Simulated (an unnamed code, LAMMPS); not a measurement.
# Settings and their price: amorphous carbon (174 atoms)

Density of this cell: 2.27 g/cm³. The cell holds 174 atoms: 174 C. Cell: a = 11.515 Å, b = 11.515 Å, c = 11.515 Å, α = 90.0°, β = 90.0°, γ = 90.0°. 174 atoms (174 C) placed at random at 2.27 g/cm³, melted at 5500 K for 10 ps at fixed volume with the Tersoff potential (Tersoff, Phys. Rev. B 39, 5566 (1989)). Quenched from 5500 K to 100 K at 120 K/ps and fixed volume, held 5 ps.

Geometry: as built.

Reference run: Kohn-Sham DFT, PBE, PAW (set soft_2), plane waves (unnamed code), cutoff 420 eV, Γ point, fermi-dirac smearing of 0.025 eV.

- r.m.s. force component: 1.42 eV/Å
- pressure: -21.11 GPa
- spacing of highest filled and lowest empty level: 0.0281 eV
- SCF cycles: 14
- time: 52 s on 4 threads of Arm Neoverse V1, shared host

Variants, in no order:
A. functional LDA
B. basis.ecutwfc = "14.7 Ry"
C. cutoff 350 eV
D. own harder PAW set (820 eV)
E. functional RPBE

Q: Order the variants from the smallest to the largest r.m.s. change of the forces.

D, C, E, A, B.

```tsv
variant	Δ force, r.m.s. (meV/Å)	share of r.m.s. force (%)
D. own harder PAW set (820 eV)	1.65	0.116
C. cutoff 350 eV	9.66	0.680
E. functional RPBE	30.8	2.17
A. functional LDA	71.4	5.02
B. basis.ecutwfc = "14.7 Ry"	338	23.8
```

[Logs are printed without paths, hosts, clocks, repeated set-up lines and the standing remarks that a program may print on its own settings, such as how far it seeks lower states.]

[Hosts, paths, dates, database ids (printed as entryN), source tags and the programs' standing remarks are cut or masked in the printed files.]
